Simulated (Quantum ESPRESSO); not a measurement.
# Bands by layer and vacuum level of the (210) face of fcc Al (12-atom slab), part 9 of 11

How far below the vacuum do the levels of the (210) face of fcc Al (12-atom slab) lie, and where along the normal do they sit?

Quantum ESPRESSO 7.5; DFT, PBEsol, plane waves, ultrasoft GBRV pseudopotentials, scalar-relativistic.

So far. Step 8 (Projected DOS and spectra): At the Fermi level the DOS is 5.34 states/eV a cell, and on the broadened curves Al 3p holds 69 % of the total there.

## (13) Before relaxation: bands

The bands are solved at chosen points on the fixed potential, and their plane-wave coefficients give each state's share by layer.

The input, bands.in:

```
&control
  calculation = 'bands'
  prefix = 'pes'
  outdir = './tmp'
  pseudo_dir = './pp'
  verbosity = 'high'
/
&system
  ibrav = 0
  nat = 12
  ntyp = 1
  ecutwfc = 40.0
  ecutrho = 200.0
  occupations = 'smearing'
  nbnd = 29
  smearing = 'fd'
  degauss = 0.00367
/
&electrons
  conv_thr = 1.2e-08
  mixing_beta = 0.3
  electron_maxstep = 120
  mixing_mode = 'local-TF'
  diago_full_acc = .true.
/
ATOMIC_SPECIES
Al 26.9815 al_pbesol_v1.uspp.F.UPF
CELL_PARAMETERS angstrom
 4.959739079 0.000000000 0.000000000
 -8.266231798 3.696771244 0.000000000
 0.000000000 0.000000000 23.960723567
ATOMIC_POSITIONS crystal
Al 1.000000000 0.316666667 0.707855233
Al 1.000000000 0.016666667 0.670063373
Al 1.000000000 0.716666667 0.632271512
Al 1.000000000 0.416666667 0.594479651
Al 1.000000000 0.116666667 0.556687791
Al 1.000000000 0.816666667 0.518895930
Al 1.000000000 0.516666667 0.481104070
Al 1.000000000 0.216666667 0.443312209
Al 1.000000000 0.916666667 0.405520349
Al 1.000000000 0.616666667 0.367728488
Al 1.000000000 0.316666667 0.329936627
Al 1.000000000 0.016666667 0.292144767
K_POINTS crystal
32
 0.50000000 0.00000000 0.00000000 1
 0.45000000 0.00000000 0.00000000 1
 0.40000000 0.00000000 0.00000000 1
 0.35000000 0.00000000 0.00000000 1
 0.30000000 0.00000000 0.00000000 1
 0.25000000 0.00000000 0.00000000 1
 ! [... 24 more points ...]
 0.06250000 0.06250000 0.00000000 1
 0.03125000 0.03125000 0.00000000 1
```

On the command line:

```
$ OMP_NUM_THREADS=1 mpirun -n 8 pw.x -nk 8 -in bands.in > bands.out
```

The program printed:

```text
[banner, memory and clock lines left out]
Program PWSCF v.7.5 starts

          URL

     Atomic positions and unit cell read from directory:
     ./tmp/pes.save/

     Message from routine setup:
     using ibrav=0 with symmetry is DISCOURAGED, use correct ibrav instead

     G-vector sticks info

     bravais-lattice index     =            0
     lattice parameter (alat)  =       9.3725  a.u.
     unit-cell volume          =    2964.6808 (a.u.)^3
     number of atoms/cell      =           12
     number of atomic types    =            1
     number of electrons       =        36.00
     number of Kohn-Sham states=           29
     kinetic-energy cutoff     =      40.0000  Ry
     charge density cutoff     =     200.0000  Ry
     Exchange-correlation= SLA  PW   PSX  PSC
                           (   1   4  10   8   0   0   0)

     celldm(1)=   9.372549  celldm(2)=   0.000000  celldm(3)=   0.000000
     celldm(4)=   0.000000  celldm(5)=   0.000000  celldm(6)=   0.000000

     crystal axes: (cart. coord. in units of alat)
               a(1) = (   1.000000   0.000000   0.000000 )
               a(2) = (  -1.666667   0.745356   0.000000 )
               a(3) = (   0.000000   0.000000   4.831045 )

     reciprocal axes: (cart. coord. in units 2 pi/alat)
               b(1) = (  1.000000  2.236068 -0.000000 )
               b(2) = (  0.000000  1.341641  0.000000 )
               b(3) = (  0.000000 -0.000000  0.206995 )

     PseudoPot. # 1 for Al read from file:
     ./pp/al_pbesol_v1.uspp.F.UPF
     Pseudo is Ultrasoft + core correction, Zval =  3.0
     Generated by new atomic code, or converted to UPF format
     Using radial grid of  893 points,  3 beta functions with:
                l(1) =   0
                l(2) =   1
                l(3) =   2
     Q(r) pseudized with  8 coefficients,  rinner =    0.900   0.900   0.900
                                                       0.900   0.900

     atomic species   valence    mass     pseudopotential
     Al                3.00    26.98150     Al( 1.00)

      2 Sym. Ops., with inversion, found ( 1 have fractional translation)

                                    s                        frac. trans.

      isym =  1     identity

 cryst.   s( 1) = (     1          0          0      )
                  (     0          1          0      )
                  (     0          0          1      )

 cart.    s( 1) = (  1.0000000  0.0000000  0.0000000 )
                  (  0.0000000  1.0000000  0.0000000 )
                  (  0.0000000  0.0000000  1.0000000 )

      isym =  2     inversion

 cryst.   s( 2) = (    -1          0          0      )    f =(  0.0000000 )
                  (     0         -1          0      )       ( -0.3333333 )
                  (     0          0         -1      )       (  0.0000000 )

 cart.    s( 2) = ( -1.0000000 -0.0000000  0.0000000 )    f =(  0.5555556 )
                  (  0.0000000 -1.0000000  0.0000000 )       ( -0.2484520 )
                  (  0.0000000  0.0000000 -1.0000000 )       (  0.0000000 )

   Cartesian axes

     site n.     atom                  positions (alat units)
         1        Al     tau(   1) = (   0.4722222   0.2360294   3.4196806  )
         2        Al     tau(   2) = (   0.9722222   0.0124226   3.2371064  )
         3        Al     tau(   3) = (  -0.1944444   0.5341718   3.0545322  )
         4        Al     tau(   4) = (   0.3055556   0.3105650   2.8719581  )
         5        Al     tau(   5) = (   0.8055556   0.0869582   2.6893839  )
         6        Al     tau(   6) = (  -0.3611111   0.6087074   2.5068097  )
         7        Al     tau(   7) = (   0.1388889   0.3851006   2.3242355  )
         8        Al     tau(   8) = (   0.6388889   0.1614938   2.1416613  )
         9        Al     tau(   9) = (  -0.5277778   0.6832430   1.9590871  )
        10        Al     tau(  10) = (  -0.0277778   0.4596362   1.7765129  )
        11        Al     tau(  11) = (   0.4722222   0.2360294   1.5939388  )
        12        Al     tau(  12) = (   0.9722222   0.0124226   1.4113646  )

   Crystallographic axes

     site n.     atom                  positions (cryst. coord.)
         1        Al     tau(   1) = (  1.0000000  0.3166667  0.7078552  )
         2        Al     tau(   2) = (  1.0000000  0.0166667  0.6700634  )
         3        Al     tau(   3) = (  1.0000000  0.7166667  0.6322715  )
         4        Al     tau(   4) = (  1.0000000  0.4166667  0.5944797  )
         5        Al     tau(   5) = (  1.0000000  0.1166667  0.5566878  )
         6        Al     tau(   6) = (  1.0000000  0.8166667  0.5188959  )
         7        Al     tau(   7) = (  1.0000000  0.5166667  0.4811041  )
         8        Al     tau(   8) = (  1.0000000  0.2166667  0.4433122  )
         9        Al     tau(   9) = (  1.0000000  0.9166667  0.4055203  )
        10        Al     tau(  10) = (  1.0000000  0.6166667  0.3677285  )
        11        Al     tau(  11) = (  1.0000000  0.3166667  0.3299366  )
        12        Al     tau(  12) = (  1.0000000  0.0166667  0.2921448  )

     number of k points=    32  Fermi-Dirac smearing, width (Ry)=  0.0037
                       cart. coord. in units 2pi/alat
        k(    1) = (   0.5000000   1.1180340   0.0000000), wk =   0.0625000
        k(    2) = (   0.4500000   1.0062306   0.0000000), wk =   0.0625000
        k(    3) = (   0.4000000   0.8944272   0.0000000), wk =   0.0625000
        k(    4) = (   0.3500000   0.7826238   0.0000000), wk =   0.0625000
        k(    5) = (   0.3000000   0.6708204   0.0000000), wk =   0.0625000
        k(    6) = (   0.2500000   0.5590170   0.0000000), wk =   0.0625000
        k(    7) = (   0.2000000   0.4472136   0.0000000), wk =   0.0625000
        k(    8) = (   0.1500000   0.3354102   0.0000000), wk =   0.0625000
        k(    9) = (   0.1000000   0.2236068   0.0000000), wk =   0.0625000
        k(   10) = (   0.0500000   0.1118034   0.0000000), wk =   0.0625000
        k(   11) = (   0.0000000   0.0000000   0.0000000), wk =   0.0625000
        k(   12) = (   0.0000000   0.1118034   0.0000000), wk =   0.0625000
        k(   13) = (   0.0000000   0.2236068   0.0000000), wk =   0.0625000
        k(   14) = (   0.0000000   0.3354102   0.0000000), wk =   0.0625000
        k(   15) = (   0.0000000   0.4472136   0.0000000), wk =   0.0625000
        k(   16) = (   0.0000000   0.5590170   0.0000000), wk =   0.0625000
[...]
cryst. coord.
[...]
k(   25) = (   0.2500000   0.2500000   0.0000000), wk =   0.0625000
        k(   26) = (   0.2187500   0.2187500   0.0000000), wk =   0.0625000
        k(   27) = (   0.1875000   0.1875000   0.0000000), wk =   0.0625000
        k(   28) = (   0.1562500   0.1562500   0.0000000), wk =   0.0625000
        k(   29) = (   0.1250000   0.1250000   0.0000000), wk =   0.0625000
        k(   30) = (   0.0937500   0.0937500   0.0000000), wk =   0.0625000
        k(   31) = (   0.0625000   0.0625000   0.0000000), wk =   0.0625000
        k(   32) = (   0.0312500   0.0312500   0.0000000), wk =   0.0625000

     Dense  grid:   141609 G-vectors     FFT dimensions: (  45,  81, 216)

     Smooth grid:   101407 G-vectors     FFT dimensions: (  40,  72, 192)

     Dynamical RAM for                 wfc:       5.60 MB

     Dynamical RAM for     wfc (w. buffer):       5.60 MB

     Dynamical RAM for           str. fact:       2.16 MB

     Dynamical RAM for           local pot:       0.00 MB

     Dynamical RAM for          nlocal pot:      20.87 MB

     Dynamical RAM for                qrad:       0.32 MB

     Dynamical RAM for          rho,v,vnew:      24.50 MB

     Dynamical RAM for           G-vectors:       8.88 MB

     Dynamical RAM for          h,s,v(r/c):       0.15 MB

     Dynamical RAM for          <psi|beta>:       0.05 MB

     Dynamical RAM for                 psi:      11.21 MB

     Dynamical RAM for                hpsi:      11.21 MB

     Dynamical RAM for                spsi:      11.21 MB

     Dynamical RAM for      wfcinit/wfcrot:      11.23 MB

     Dynamical RAM for           addusdens:      21.34 MB

     The potential is recalculated from file :
     ./tmp/pes.save/charge-density

     negative rho (up, down):  3.628E-04 0.000E+00
     Starting wfcs are   48 randomized atomic wfcs

     Band Structure Calculation
     Davidson diagonalization with overlap

     Computing kpt #:     1  of     4 on this pool
     c_bands:  1 eigenvalues not converged

     Computing kpt #:     2  of     4 on this pool

     Computing kpt #:     3  of     4 on this pool

     Computing kpt #:     4  of     4 on this pool

     ethr =  3.33E-11,  avg # of iterations = 56.2

     End of band structure calculation

          k = 0.5000 1.1180 0.0000 ( 12598 PWs)   bands (ev):

    -7.8401  -7.7893  -7.0340  -6.8884  -5.7607  -5.4717  -4.0817  -3.6791
    -1.8882  -1.7843  -1.4353  -0.6259  -0.2741  -0.0511   0.3999   0.6539
     0.8302   1.9133   2.2761   2.3143   2.6689   3.8692   4.2378   4.5144
     4.6357   5.2282   5.2505   5.8235   5.9849

          k = 0.4500 1.0062 0.0000 ( 12642 PWs)   bands (ev):

    -7.7509  -7.7003  -6.9452  -6.8001  -5.6727  -5.3856  -3.9947  -3.6008
    -2.5394  -1.8034  -1.6958  -1.6805  -0.3694  -0.1830   0.4211   1.1781
     1.4353   2.0140   2.3412   2.3635   3.2558   3.5676   4.1788   4.2121
     4.5321   4.5951   4.8950   4.9898   5.0904

          k = 0.4000 0.8944 0.0000 ( 12636 PWs)   bands (ev):

    -7.4837  -7.4334  -6.6793  -6.5360  -5.4089  -5.1302  -3.9521  -3.7342
    -3.4436  -2.9936  -1.8659  -1.5453  -1.3476  -0.2097   0.0556   0.9469
     1.7753   2.5642   2.8224   2.8421   2.9456   3.0653   3.5060   3.6820
     3.8826   4.1492   4.7626   4.8919   5.0237

          k = 0.3500 0.7826 0.0000 ( 12654 PWs)   bands (ev):

    -7.0394  -6.9899  -6.2372  -6.0988  -5.2617  -4.9704  -4.6977  -4.4207
    -3.3077  -3.0480  -2.9012  -1.3660  -1.1138  -1.0649   0.3707   0.7762
     1.1589   1.5826   1.6273   2.2522   2.4489   2.8266   3.1414   3.2453
     3.6825   4.2038   4.8151   5.1265   5.3086

          k = 0.3000 0.6708 0.0000 ( 12654 PWs)   bands (ev):

    -6.4196  -6.4137  -6.3530  -5.6204  -5.6188  -5.4100  -4.3760  -4.3594
    -3.8956  -2.6935  -2.6726  -2.1018  -0.9226  -0.5405  -0.0313   0.4918
     0.5485   1.0399   1.1352   1.1969   1.4763   2.4343   2.5290   3.1241
     3.2915   3.5085   4.3950   4.5405   4.6315

          k = 0.2500 0.5590 0.0000 ( 12652 PWs)   bands (ev):

    -7.3690  -6.5184  -5.6266  -5.5878  -5.1813  -4.8314  -4.7037  -3.6048
[...]
2.8040   3.3866   3.7777   4.3600   4.6861

          k = 0.2000 0.4472 0.0000 ( 12640 PWs)   bands (ev):

[...]
2.7670   3.2272   3.4969   4.3382   4.6295

          k = 0.1500 0.3354 0.0000 ( 12670 PWs)   bands (ev):

[...]
2.5881   3.3851   3.9129   4.2327   4.5163

          k = 0.1000 0.2236 0.0000 ( 12701 PWs)   bands (ev):

[...]
3.3161   3.6949   4.1397   4.1764   4.6616

          k = 0.0500 0.1118 0.0000 ( 12721 PWs)   bands (ev):

[...]
2.9312   3.2444   3.2671   3.6794   3.6989

          k = 0.0000 0.0000 0.0000 ( 12745 PWs)   bands (ev):

[...]
2.4652   2.7420   3.2012   3.6419   3.7455

          k = 0.0000 0.1118 0.0000 ( 12711 PWs)   bands (ev):

[...]
2.8994   3.0950   3.1856   3.5633   3.7956

          k = 0.0000 0.2236 0.0000 ( 12689 PWs)   bands (ev):

[...]
3.1834   3.6200   3.8486   4.3154   4.3778

          k = 0.0000 0.3354 0.0000 ( 12692 PWs)   bands (ev):

[...]
3.1928   3.7317   3.9051   4.1295   4.8157

          k = 0.0000 0.4472 0.0000 ( 12651 PWs)   bands (ev):

[...]
3.0868   3.3141   3.9141   4.5346   4.7349

          k = 0.0000 0.5590 0.0000 ( 12675 PWs)   bands (ev):

[...]
3.1518   4.0206   4.2187   4.5979   4.7573

[...]
k = 0.2500 0.8944 0.0000 ( 12635 PWs)   bands (ev):

[...]
4.1297   4.2977   4.4706   4.6812   4.9099

          k = 0.2188 0.7826 0.0000 ( 12648 PWs)   bands (ev):

[...]
3.5964   3.9710   4.5940   4.9239   4.9778

          k = 0.1875 0.6708 0.0000 ( 12684 PWs)   bands (ev):

[...]
3.2098   3.6319   3.8843   4.5972   5.0767

          k = 0.1562 0.5590 0.0000 ( 12660 PWs)   bands (ev):

[...]
2.8731   3.3063   3.9656   4.2840   4.8856

          k = 0.1250 0.4472 0.0000 ( 12650 PWs)   bands (ev):

[...]
3.0710   3.4178   3.5036   4.0860   4.6411

          k = 0.0938 0.3354 0.0000 ( 12683 PWs)   bands (ev):

[...]
-2.5218  -2.1027  -1.6787  -1.4951  -1.2720  -0.9952  -0.8366  -0.5134
    -0.0830   0.2459   0.9897   1.0300   1.1959   1.5698   2.1944   2.7394
     2.8696   3.3202   3.8483   4.0682   4.8162

          k = 0.0625 0.2236 0.0000 ( 12708 PWs)   bands (ev):

    -9.2821  -8.4164  -7.0612  -5.3335  -3.3825  -2.6942  -2.2717  -1.9411
    -1.8557  -1.8001  -1.4473  -1.3696  -1.0942  -0.8939  -0.5019  -0.1191
     0.2978   0.5985   0.7525   1.2492   1.5622   2.0467   2.2711   2.6521
     3.2804   3.8199   4.0250   4.3296   4.3989

          k = 0.0312 0.1118 0.0000 ( 12723 PWs)   bands (ev):

    -9.5247  -8.6576  -7.2997  -5.5671  -3.6048  -2.7126  -2.2976  -1.9286
    -1.6201  -1.3760  -0.8629  -0.6969  -0.4858  -0.0446   0.1541   0.2214
     0.5162   1.1360   1.2764   1.5831   1.7781   2.5094   2.6773   2.8077
     2.9018   3.2140   3.3419   3.4990   3.7381

     XML data file, pseudopotentials, collected wavefunctions

                                        0.00s GPU  (     313 calls)
```

Wall time 66 s (8 MPI ranks of Arm Neoverse V1, shared host).

A(k,E), total over k along the path and E. Zero: Fermi level.

Ten even steps from '_' (0.1 eV⁻¹) to '@' (5.6 eV⁻¹), each cell a mean:
```
..++++====--++##**==--..==--++****##++++++--==--##**++--..--
..**##++--::==##%%==**==--====**##++**==**====--####++**++--
==++**++++++==@@##++--##====**++%%##++++====--==@@%%##::**++
##==--::::**==++##----::**--..++++==**..::====++--##====::++
::--++--**::++##++--++**..================++++--##**--++**::
..----%%====++%%++====--::----++==::==--++++**++##**++----::
++..--++++**----**##**--++--==::==**::==++==--++--++##++====
==::--++**++**%%%%--==++====--++::--..----**====@@%%--++==++
**++..====::**==++##++==__--**==::..::++++--========##++==..
--..__==**++--++++----::----::==****++--::==**++**====--::--
....**::++@@**::==@@++::**--++__::--::..++==**##----%%++--++
**##--::==**@@##==****====++--++::::..----****%%**++**++++==
--::__------%%--++::::**..==--..----==--..====##====----==--
....__==--**==**::==**==**++::--::..--::::==**====----++++++
__::**....--..__::::++++**--==--------__==..++::..::..++++**
::==--::++++::::--**====##**..--____..==--==::--::::++++--**
--==..--::..________--++__--==--::..::==..++--________::++::
____--++==::________::..----++::..::==--++::::________..::::
__..++::==::________--::--::==------..--==++--..______--::--
--==--**--__::....::__--__----..--..::==--::__::::..::__::..
--....==--____....____::--::::::..::::==**::____....____::--
__..==##..__________....--::..----==++::..__..__________..::
```
Columns: k along the path (Å⁻¹) from 0 to 5.60 (not evenly spaced); rows upwards: E (eV) from -7.7 to 2.55.

Peaks of A(k,E) at the labelled points: for each region the eleven nearest the zero at most, each over 6 % of that point's highest, and the highest may be left out; weight and spread sum the levels within three half widths or 0.3 eV, so near peaks share levels. Peaks of the spectral function, the first 40 of 153 rows:

```tsv
point	weight on	E (eV)	A (1/eV)	weight near the peak	rms spread of levels (eV)
(½,0)	total	-2.64	4.409	1	0
(½,0)	total	-1.82	4.342	1	0
(½,0)	total	-1.48	4.796	2	0.111
(½,0)	total	-1.26	4.775	2	0.111
(½,0)	total	-0.8	4.728	2	0.127
(½,0)	total	-0.54	5.152	3	0.177
(½,0)	total	-0.38	4.954	2	0.088
(½,0)	total	0.7	4.393	1	0
(½,0)	total	1.1	7.864	2	0.019
(½,0)	total	1.46	4.447	1	0
(½,0)	top	-2.64	0.531	0.102	0
(½,0)	top	-1.82	1.203	0.277	0
(½,0)	top	-1.48	1.551	0.463	0.096
(½,0)	top	-1.26	0.715	0.463	0.096
(½,0)	top	-0.8	1.636	0.685	0.127
(½,0)	top	-0.54	1.63	0.948	0.176
(½,0)	top	-0.38	1.359	0.588	0.088
(½,0)	top	0.7	1.503	0.348	0
(½,0)	top	1.08	2.277	0.574	0.019
(½,0)	top	1.46	1.42	0.323	0
(½,0)	middle	-3	0.98	0.313	0.052
(½,0)	middle	-2.64	1.619	0.39	0
(½,0)	middle	-1.82	0.28	0.048	0
(½,0)	middle	-1.48	0.795	0.526	0.1
(½,0)	middle	-1.26	1.625	0.526	0.1
(½,0)	middle	-0.8	0.731	0.422	0.119
(½,0)	middle	-0.56	1.237	0.48	0.141
(½,0)	middle	0.7	0.824	0.191	0
(½,0)	middle	1.08	1.156	0.288	0.019
(½,0)	middle	1.46	0.89	0.206	0
Γ	total	-1.16	5.538	3	0.096
Γ	total	-0.98	8.5	4	0.147
Γ	total	-0.76	5.495	3	0.102
Γ	total	-0.22	6.169	3	0.077
Γ	total	-0.08	9.044	3	0.077
Γ	total	0.34	6.198	3	0.124
Γ	total	0.44	6.44	3	0.124
Γ	total	0.62	5.585	3	0.124
Γ	total	0.96	5.653	3	0.115
Γ	total	1.22	10.91	4	0.118
```

Levels are drawn here with a half width of 0.08 eV, so heights of A(k,E) don't compare between steps with other widths.

(Continued in part 10 of 11.)

[Logs are printed without paths, hosts, clocks, repeated set-up lines and the standing remarks that a program may print on its own settings, such as how far it seeks lower states.]

[Hosts, paths, dates, database ids (printed as entryN), source tags and the programs' standing remarks are cut or masked in the printed files.]

[Maps of the electrostatic potential energy from the unnamed code leave out the sawtooth potential of an applied field or a dipole correction, so their vacuum need not be flat; work functions include it.]
